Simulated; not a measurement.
## Charge state +1 of V_F in LiTaF6 (R-3)

How does the lattice of LiTaF6 (R-3) respond to V_F at charge +1, and which states lie at the filling edge? The model is a cell of 64 host atoms with 1 F taken out.

Main program and level: unnamed code; plane-wave PAW DFT, LDA; relaxation and single points of a defect supercell at fixed charge in a uniform background.

## 1. Starting point

The cell holds 63 atoms: 8 Li, 8 Ta and 47 F. Its edges and angles: a = 10.633 Å, b = 10.633 Å, c = 10.633 Å, α = 56.4°, β = 56.4°, γ = 56.4°. It derives from LiTaF6 (space group R-3). Nearest the centre at fractional (0.376, 0.565, 0.681): Ta57 at 1.89 Å, Li25 at 1.95 Å, F55 at 2.68 Å, F45 at 2.68 Å, F19 at 2.68 Å, F13 at 2.68 Å, F31 at 2.74 Å, F30 at 2.74 Å. The cell carries charge +1.

As a file:

```xyz
63
Lattice="5.0267 2.9022 8.9092 -5.0267 2.9022 8.9092 0.0000 -5.8043 8.9092" Properties=species:S:1:pos:R:3 pbc="T T T"
Li    0.0000    0.0000    6.6819
Ta    0.0000    0.0000    0.0000
F     0.9809   -1.2412    7.8146
F    -1.5653   -0.2289    7.8146
F     0.5844    1.4701    7.8146
F    -0.9809    1.2412    5.5492
F     1.5653    0.2289    5.5492
F    -0.5844   -1.4701    5.5492
Li    0.0000   -2.9022   11.1365
Ta    0.0000   -2.9022    4.4546
F     0.9809   -4.1433   12.2692
F    -1.5653   -3.1311   12.2692
F     0.5844   -1.4321   12.2692
F    -0.9809   -1.6610   10.0038
F     1.5653   -2.6733   10.0038
F    -0.5844   -4.3722   10.0038
Li   -2.5134    1.4511   11.1365
Ta   -2.5134    1.4511    4.4546
F    -1.5325    0.2099   12.2692
F    -4.0787    1.2222   12.2692
F    -1.9289    2.9211   12.2692
F    -3.4942    2.6923   10.0038
F    -0.9480    1.6800   10.0038
F    -3.0978   -0.0190   10.0038
Li   -2.5134   -1.4511   15.5911
Ta   -2.5134   -1.4511    8.9092
F    -1.5325   -2.6923   16.7239
F    -4.0787   -1.6800   16.7239
F    -1.9289    0.0190   16.7239
F    -3.4942   -0.2099   14.4584
F    -3.0978   -2.9211   14.4584
Li    2.5134    1.4511   11.1365
Ta    2.5134    1.4511    4.4546
F     3.4942    0.2099   12.2692
F     0.9480    1.2222   12.2692
F     3.0978    2.9211   12.2692
F     1.5325    2.6923   10.0038
F     4.0787    1.6800   10.0038
F     1.9289   -0.0190   10.0038
Li    2.5134   -1.4511   15.5911
Ta    2.5134   -1.4511    8.9092
F     3.4942   -2.6923   16.7239
F     0.9480   -1.6800   16.7239
F     3.0978    0.0190   16.7239
F     1.5325   -0.2099   14.4584
F     4.0787   -1.2222   14.4584
F     1.9289   -2.9211   14.4584
Li    0.0000    2.9022   15.5911
Ta    0.0000    2.9022    8.9092
F     0.9809    1.6610   16.7239
F    -1.5653    2.6733   16.7239
F     0.5844    4.3722   16.7239
F    -0.9809    4.1433   14.4584
F     1.5653    3.1311   14.4584
F    -0.5844    1.4321   14.4584
Li    0.0000    0.0000   20.0457
Ta    0.0000    0.0000   13.3638
F     0.9809   -1.2412   21.1785
F    -1.5653   -0.2289   21.1785
F     0.5844    1.4701   21.1785
F    -0.9809    1.2412   18.9130
F     1.5653    0.2289   18.9130
F    -0.5844   -1.4701   18.9130
```

The host's dielectric constants go in as inputs: 2.33 for the electrons alone, (6.24, 6.24, 6.42) with the ions, computed on the host (DFPT, LDA).

The cell's shortest repeat is 10.1 Å.

## 2. Relaxing the atoms, LDA

The atoms start from small random displacements. Forces are taken at the zone centre alone. The cell holds 1 electron fewer than the neutral one, with a uniform background that keeps it neutral on the whole.

Input file qp1.relax/input.yaml:

```yaml
crystal:
  lattice:
    - [2.5133515, 1.45108418, 4.45460925]
    - [-2.5133515, 1.45108418, 4.45460925]
    - [0.0, -2.90216831, 4.45460926]
  atoms:
    - { symbol: Li, position: [0.5, 0.5, 0.5] }
    - { symbol: Ta, position: [0.0, 0.0, 0.0] }
    - { symbol: F, position: [0.63733918, 0.24706807, 0.86987392] }
    - { symbol: F, position: [0.24706807, 0.86987392, 0.63733918] }
    - { symbol: F, position: [0.86987392, 0.63733918, 0.24706807] }
    - { symbol: F, position: [0.36266082, 0.75293193, 0.13012608] }
    - { symbol: F, position: [0.75293193, 0.13012608, 0.36266082] }
    - { symbol: F, position: [0.13012608, 0.36266082, 0.75293193] }
  supercell: [2, 2, 2]
  defects: [{ vacancy: 30 }]
total_charge: 1
basis:
  ecutwfc: 420
  xc_grid: 2
hamiltonian:
  xc: lda
kpoints:
  mp_grid: { grid: [1, 1, 1] }
scf:
  occupations: { method: fixed }
  max_iter: 60
output:
  forces: true
  charged_corrections: { epsilon: 2.33, static_epsilon: [6.24, 6.24, 6.42] }
relax:
  f_tol: 0.02
  max_steps: 80
  random_displacement: { seed: 5081 }
checkpoint:
  write: "../qp1.relax.run"
  compress: false
  write_wavefunctions: true
  write_every: 100000
```

The run is started by

```sh
$ dft run input.yaml --threads 4 --pin off --max-ram 6594MiB --backend cpu --events-out ev --progress --plain --runs-dir out
```

Numbers of over 12 decimals in the logs are rounded to 6 here.

Log:

```text
[... repeated set-up lines and file paths are left out, and long positions are rounded to six places ...]
Engine: dft, aarch64-unknown-linux-gnu
Pseudopotentials: kind: paw
Pseudopotential: Li, paw, valence charge 3, recommended cutoff 420 eV (normal), Li.paw
Pseudopotential: Ta, paw, valence charge 13, recommended cutoff 420 eV (normal), Ta.paw
Pseudopotential: F, paw, valence charge 7, recommended cutoff 420 eV (normal), F.paw
Functional definition: SPW92
  exchange = slater_x
  correlation = pw_c
Crystal: 63 atoms, lattice volume = 779.824 Å³
Basis set: ecut = 420 eV, 15251 PW (Γ), exchange–correlation on 144×144×144 points (8 copies of the dense FFT grid, shifted against one another)
Bands: 291, of which v1, the nominal top of the filled ones, is band 228 counted from 1 (227 counted from 0)
Symmetry: 1 space group operations
k-points: 1
Non-local potential: Li, projectors of the file, l = 0: 3, l = 1: 2, l = 2: 1
Non-local potential: Ta, projectors of the file, l = 0: 3, l = 1: 2, l = 2: 2, l = 3: 1
Non-local potential: F, projectors of the file, l = 0: 2, l = 1: 2, l = 2: 1
PAW form: soft (Blöchl's): semilocal exchange-correlation on the pseudo side does not see the compensation charge
PAW frozen core: Ta, regenerated for the run's functional, and the local potential with it (the file was generated under x = pbe(κ = 0.804, μ = 0.219515), c = pbe(β = 0.066725))
PAW frozen core: F, regenerated for the run's functional, and the local potential with it (the file was generated under x = pbe(κ = 0.804, μ = 0.219515), c = pbe(β = 0.066725))
PAW one-centre angular grid: Li, 110 points (default); XC on 64 Gauss nodes
PAW one-centre angular grid: Ta, 590 points (default); XC on 64 Gauss nodes
PAW one-centre angular grid: F, 110 points (default); XC on 64 Gauss nodes
Initial density: superposition of atomic densities (neutral atoms scaled as one to the charged cell's electrons: chi_scale 0, normalization atom), corrected by the library's trained network
Initial wavefunctions: pseudopotential atomic-orbital guess
Functional: x = slater, c = lda
SCF iter   1: F=—  HF=-116454.549192 eV  |F-HF|=—  |Δ(HF+E_count)|=         —  Δρ=1.54e-2  dr2=1.67e0  ethr=1.77e-3  ⟨swp⟩=5.0  Hψ=847  notcnv=0  defer=60
preconditioner: auto → Resta (q_TF=auto, 2.495 Å⁻¹)  ε∞=3.7  [insulator: Δε(μ)=4.345 eV  Ē_g=15.681 eV  n_scr=192 (ndim 8)  ℏωp=25.8 eV  f_vac=0.158  ε∞_Penn≈3.7]
SCF iter   2: F=—  HF=-116454.125577 eV  |F-HF|=—  |Δ(HF+E_count)|=   4.24e-1  Δρ=5.07e-3  dr2=1.00e-1  ethr=3.67e-4  ⟨swp⟩=2.0  Hψ=448  notcnv=0  defer=60
SCF iter   3: F=—  HF=-116454.094478 eV  |F-HF|=—  |Δ(HF+E_count)|=   3.11e-2  Δρ=1.81e-3  dr2=2.57e-2  ethr=2.20e-5  ⟨swp⟩=3.0  Hψ=379  notcnv=0  defer=61
SCF iter   4: F=—  HF=-116454.085878 eV  |F-HF|=—  |Δ(HF+E_count)|=   8.60e-3  Δρ=7.89e-4  dr2=5.98e-3  ethr=5.65e-6  ⟨swp⟩=3.0  Hψ=456  notcnv=0  defer=61
SCF iter   5: F=—  HF=-116454.084338 eV  |F-HF|=—  |Δ(HF+E_count)|=   1.54e-3  Δρ=3.37e-4  dr2=1.26e-3  ethr=1.31e-6  ⟨swp⟩=2.0  Hψ=479  notcnv=0  defer=61
SCF iter   6: F=—  HF=-116454.084082 eV  |F-HF|=—  |Δ(HF+E_count)|=   2.55e-4  Δρ=9.40e-5  dr2=1.35e-4  ethr=2.76e-7  ⟨swp⟩=2.0  Hψ=516  notcnv=0  defer=61
SCF iter   7: F=—  HF=-116454.084076 eV  |F-HF|=—  |Δ(HF+E_count)|=   6.06e-6  Δρ=7.58e-5  dr2=3.46e-5  ethr=2.96e-8  ⟨swp⟩=2.0  Hψ=419  notcnv=0  defer=61
SCF iter   8: F=-116454.084070 eV  HF=-116454.084072 eV  |F-HF|=2.05e-6  |Δ(HF+E_count)|=   4.46e-6  Δρ=2.71e-5  dr2=4.64e-6  ethr=2.19e-9  ⟨swp⟩=4.0  Hψ=937  notcnv=0
SCF 1 converged in 8 iterations: F = -116454.084070 eV  dr2 = 4.64e-6
  greatest PAW one-centre occupation: 1.000 electrons in one spin orbital (limit 2), on the Li atom at site 31 (counted from 0), in its partial waves of l = 0
relax step   1: F+E_penalty+E_count = -116454.08406960 eV  Δ(F+E_penalty+E_count) = +0.000e0 eV  max|allowed force component| = 4.497e0 eV/Å  Δτ_max = 0.0000 Å  (8 SCF iters, dr2 threshold 1.00e-5 eV, accepted)
[... the SCF cycles and remarks between the steps are left out from here to the last step ...]
relax step   2: F+E_penalty+E_count = -116456.12557388 eV  Δ(F+E_penalty+E_count) = -2.042e0 eV  max|allowed force component| = 1.406e0 eV/Å  Δτ_max = 0.1689 Å  (7 SCF iters, dr2 threshold 1.00e-4 eV, accepted)
relax step   3: F+E_penalty+E_count = -116456.58840852 eV  Δ(F+E_penalty+E_count) = -4.628e-1 eV  max|allowed force component| = 5.337e-1 eV/Å  Δτ_max = 0.2000 Å  (7 SCF iters, dr2 threshold 1.00e-4 eV, accepted)
relax step   4: F+E_penalty+E_count = -116456.76698489 eV  Δ(F+E_penalty+E_count) = -1.786e-1 eV  max|allowed force component| = 3.184e-1 eV/Å  Δτ_max = 0.1166 Å  (7 SCF iters, dr2 threshold 2.78e-5 eV, accepted)
relax step   5: F+E_penalty+E_count = -116456.79468718 eV  Δ(F+E_penalty+E_count) = -2.770e-2 eV  max|allowed force component| = 8.337e-2 eV/Å  Δτ_max = 0.0329 Å  (5 SCF iters, dr2 threshold 1.46e-5 eV, accepted)
relax step   6: F+E_penalty+E_count = -116456.79125995 eV  Δ(F+E_penalty+E_count) = +3.427e-3 eV  max|allowed force component| = 9.487e-2 eV/Å  Δτ_max = 0.0681 Å  (7 SCF iters, dr2 threshold 4.77e-7 eV, rejected (line search))
relax step   7: F+E_penalty+E_count = -116456.80176277 eV  Δ(F+E_penalty+E_count) = -7.076e-3 eV  max|allowed force component| = 2.276e-2 eV/Å  Δτ_max = 0.0329 Å  (8 SCF iters, accepted)
relax step   8: F+E_penalty+E_count = -116456.80218662 eV  Δ(F+E_penalty+E_count) = -4.238e-4 eV  max|allowed force component| = 2.408e-2 eV/Å  Δτ_max = 0.0498 Å  (7 SCF iters, accepted)
SCF iter   1: F=—  HF=-116456.803517 eV  |F-HF|=—  |Δ(HF+E_count)|=         —  Δρ=8.06e-4  dr2=1.97e-3  ethr=2.85e-6  ⟨swp⟩=5.0  Hψ=607  notcnv=0  defer=61
SCF iter   2: F=—  HF=-116456.803118 eV  |F-HF|=—  |Δ(HF+E_count)|=   3.99e-4  Δρ=4.01e-4  dr2=4.21e-4  ethr=4.32e-7  ⟨swp⟩=2.0  Hψ=518  notcnv=0  defer=61
SCF iter   3: F=—  HF=-116456.803081 eV  |F-HF|=—  |Δ(HF+E_count)|=   3.71e-5  Δρ=1.52e-4  dr2=1.14e-4  ethr=9.23e-8  ⟨swp⟩=2.0  Hψ=409  notcnv=0  defer=57
SCF iter   4: F=—  HF=-116456.803017 eV  |F-HF|=—  |Δ(HF+E_count)|=   6.38e-5  Δρ=2.71e-5  dr2=5.46e-6  ethr=2.49e-8  ⟨swp⟩=2.0  Hψ=421  notcnv=0  defer=57
SCF iter   5: F=—  HF=-116456.802719 eV  |F-HF|=—  |Δ(HF+E_count)|=   2.98e-4  Δρ=9.47e-6  dr2=5.26e-7  ethr=1.20e-9  ⟨swp⟩=2.0  Hψ=425  notcnv=0  defer=57
SCF iter   6: F=—  HF=-116456.802719 eV  |F-HF|=—  |Δ(HF+E_count)|=   2.58e-8  Δρ=5.31e-6  dr2=1.60e-7  ethr=2.19e-11  ⟨swp⟩=4.0  Hψ=899  notcnv=0
SCF iter   7: F=-116456.802719 eV  HF=-116456.802719 eV  |F-HF|=5.68e-10  |Δ(HF+E_count)|=   1.40e-8  Δρ=1.26e-6  dr2=1.36e-8  ethr=2.19e-11  ⟨swp⟩=3.0  Hψ=751  notcnv=0
SCF 9 converged in 7 iterations: F = -116456.802719 eV  dr2 = 1.36e-8
relax step   9: F+E_penalty+E_count = -116456.80271892 eV  Δ(F+E_penalty+E_count) = -5.323e-4 eV  max|allowed force component| = 1.474e-2 eV/Å  Δτ_max = 0.0228 Å  (7 SCF iters, accepted)
NSCF: frozen V_eff on 1 k-points
the band table was solved once a step of the walk had ended and its energy, with any forces and stress, was formed, with the checks that follow a solve (1231 applications of the Hamiltonian). They found nothing against the state; [...]
SCF converged after 7 iterations
Free energy (F): -116456.802719 eV
Harris-Foulkes:  -116456.802719 eV  (|F-HF|=5.68e-10)
Internal energy: -116456.802719 eV  (E = F + TS)
E sigma→0 (E₀):  -116456.802719 eV
Fermi energy:    0.696226 eV
--- Per-component energies (eV) ---
  E_band       = -5232.700930
  E_kinetic    = 12686.247066
  E_local      = -40145.087680  (includes V_loc(G=0)·N_el)
  E_nonlocal   = 3456.081744
  E_hartree    = 14698.849200
  E_xc         = -5447.929848
  E_vxc        = -6439.604076  (∫ρ·V_xc dr)
  E_paw        = -74154.589728  (= ΣΔE_a)
  E_vpaw       = -4188.132597  (= ΣTr[D̂ρ^β])
  E_aug_tail   = 0.096174  (compensation charges beyond the density's cutoff)
  E_ewald      = -27557.863700
  E_core_change = 7.394053  (= ΣΔE_core)
  E_smearing   = -0.000000  (= −TS)
  E_closure    = 0.000000  (closes the sum)
  E_deformation_potential = 12.179507  (in the stress; not in F)
  Σ components = -116456.802719   (vs F -116456.802719, Δ=0.00e0)
--- Forces (eV/Å), atoms counted from 1 ---
  atom   1  Li    -0.00036300    -0.00108478     0.00083253
  atom   2  Ta    -0.00406158    -0.00193884     0.01250387
  [... 10 atoms left out ...]
  atom  13  F     -0.00275461     0.00030346     0.00233833
  [... 5 atoms left out ...]
  atom  19  F      0.00620819     0.00290308     0.00281886
  [... 5 atoms left out ...]
  atom  25  Li     0.01251484     0.00085154    -0.00803388
  [... 1 atom left out ...]
  atom  27  F      0.00177732    -0.00114723    -0.00132913
  [... 1 atom left out ...]
  atom  29  F      0.00292816     0.00689754     0.00036357
  atom  30  F     -0.00340518     0.00472878    -0.00884155
  atom  31  F      0.00245369    -0.00579206    -0.00441164
  [... 13 atoms left out ...]
  atom  45  F      0.00120594     0.00014453    -0.00679793
  [... 9 atoms left out ...]
  atom  55  F      0.00084738    -0.00281522    -0.00694417
  [... 1 atom left out ...]
  atom  57  Ta    -0.00290891     0.00355656     0.00774449
  [... 6 atoms left out ...]
  max |Σ_I F_I| component: 4.69e-5 eV/Å
--- Charged-cell corrections in eV (Makov–Payne, q = +1.000 e, ε = [6.240, 6.240, 6.420]) ---
  F (periodic)     = -116456.802719  (uncorrected; the corrections below are reported, never added to it)
  E_corr1          = +0.358396  (monopole, q²α_M/2ε̄L, of the cell on which ε is isotropic)
  F Makov-Payne    = -116456.444323  (F + E_corr1; no measured alignment; for a localised charge, not one spread in a band: unchecked)
  no potential alignment in this run, which stands beside a crystal: run the host's input off dft write-host-input, and read the two finished runs by dft place-levels (neither reads a slab, a wire or a sheet, whose cell leaves a vacuum)
--- Band table (eV) ---
  k-point 0: bands = ["-66.2030", "-65.2631", "-65.2330", "-65.2090", [... 283 left out ...] "14.5904", "14.6421", "14.7028", "14.8282"]
--- Relaxed structure (9 steps of the walk, 8 accepted, 0 SCFs on fresh bases) ---
  F+E_penalty+E_count = -116456.80271892 eV   max|allowed force component| = 1.474e-2 eV/Å
  atoms:
    - { symbol: Li, position: [0.249164, 0.250313, 0.253890] }
    - { symbol: Ta, position: [-0.000455, 0.000783, -0.000997] }
    [... 10 atoms left out ...]
    - { symbol: F, position: [0.440587, 0.329186, 0.618898] }
    [... 5 atoms left out ...]
    - { symbol: F, position: [0.318974, 0.617855, 0.456384] }
    [... 5 atoms left out ...]
    - { symbol: Li, position: [0.235082, 0.772780, 0.755849] }
    [... 1 atom left out ...]
    - { symbol: F, position: [0.319524, 0.625055, 0.929934] }
    [... 1 atom left out ...]
    - { symbol: F, position: [0.429871, 0.822374, 0.625216] }
    - { symbol: F, position: [0.176001, 0.873901, 0.570012] }
    - { symbol: F, position: [0.071049, 0.677655, 0.877686] }
    [... 13 atoms left out ...]
    - { symbol: F, position: [0.667326, 0.388198, 0.565407] }
    [... 9 atoms left out ...]
    - { symbol: F, position: [0.546971, 0.677837, 0.402637] }
    [... 1 atom left out ...]
    - { symbol: Ta, position: [0.527865, 0.489210, 0.456311] }
    [... 6 atoms left out ...]
```

Elapsed: 34 s, on 4 threads of Arm Neoverse V2, shared host; peak memory 1 GiB.

The steps of the relaxation:

| step | energy less that of the first step (eV) | largest force component (eV/Å) |
| --- | --- | --- |
| 1 | 0.0000 | 4.4968 |
| 2 | -2.0415 | 1.4059 |
| 3 | -2.5043 | 0.5337 |
| 4 | -2.6829 | 0.3184 |
| 5 | -2.7106 | 0.0834 |
| 6 | -2.7072 | 0.0949 |
| 7 | -2.7177 | 0.0228 |
| 8 | -2.7181 | 0.0241 |
| 9 | -2.7186 | 0.0147 |

Relaxation step 6 was tried and not accepted.

The atoms that moved most (Å, from the sites as typed, ahead of the random displacement, the mean shift of all atoms taken out):

| atom | dx | dy | dz | length |
| --- | --- | --- | --- | --- |
| Ta57 | 0.199 | 0.306 | -0.241 | 0.437 |
| F35 | 0.029 | 0.352 | -0.186 | 0.399 |
| Li32 | 0.174 | 0.081 | -0.142 | 0.238 |
| F55 | -0.069 | -0.212 | 0.037 | 0.226 |
| Li25 | -0.185 | -0.009 | 0.119 | 0.220 |
| F19 | 0.035 | -0.138 | 0.140 | 0.199 |
| F38 | 0.118 | -0.091 | -0.029 | 0.152 |
| F28 | -0.109 | 0.103 | 0.015 | 0.151 |

The largest force component ends at 0.0147 eV/Å, within the tolerance of 0.02 eV/Å. The energy fell by 2.72 eV, counted from the randomly displaced start.

Neighbours of the ideal centre at the end:

| atom | distance (Å) |
| --- | --- |
| Li25 | 2.171 |
| Ta57 | 2.325 |
| F55 | 2.457 |
| F19 | 2.482 |
| F45 | 2.556 |
| F13 | 2.578 |
| F31 | 2.703 |
| F27 | 2.726 |
| F30 | 2.735 |
| F29 | 2.775 |

(Part 1 of 3 ends here.)

[Logs are printed without paths, hosts, clocks, repeated set-up lines and the standing remarks that a program may print on its own settings, such as how far it seeks lower states.]

[Hosts, paths, dates, database ids (printed as entryN), source tags and the programs' standing remarks are cut or masked in the printed files.]

[A defect's name tells the site on which it was built; relaxed atoms can leave that site.]

[For some hosts the program warned that the k-mesh of the response run may be too coarse for force constants and the static dielectric constant; such warnings are not shown here.]
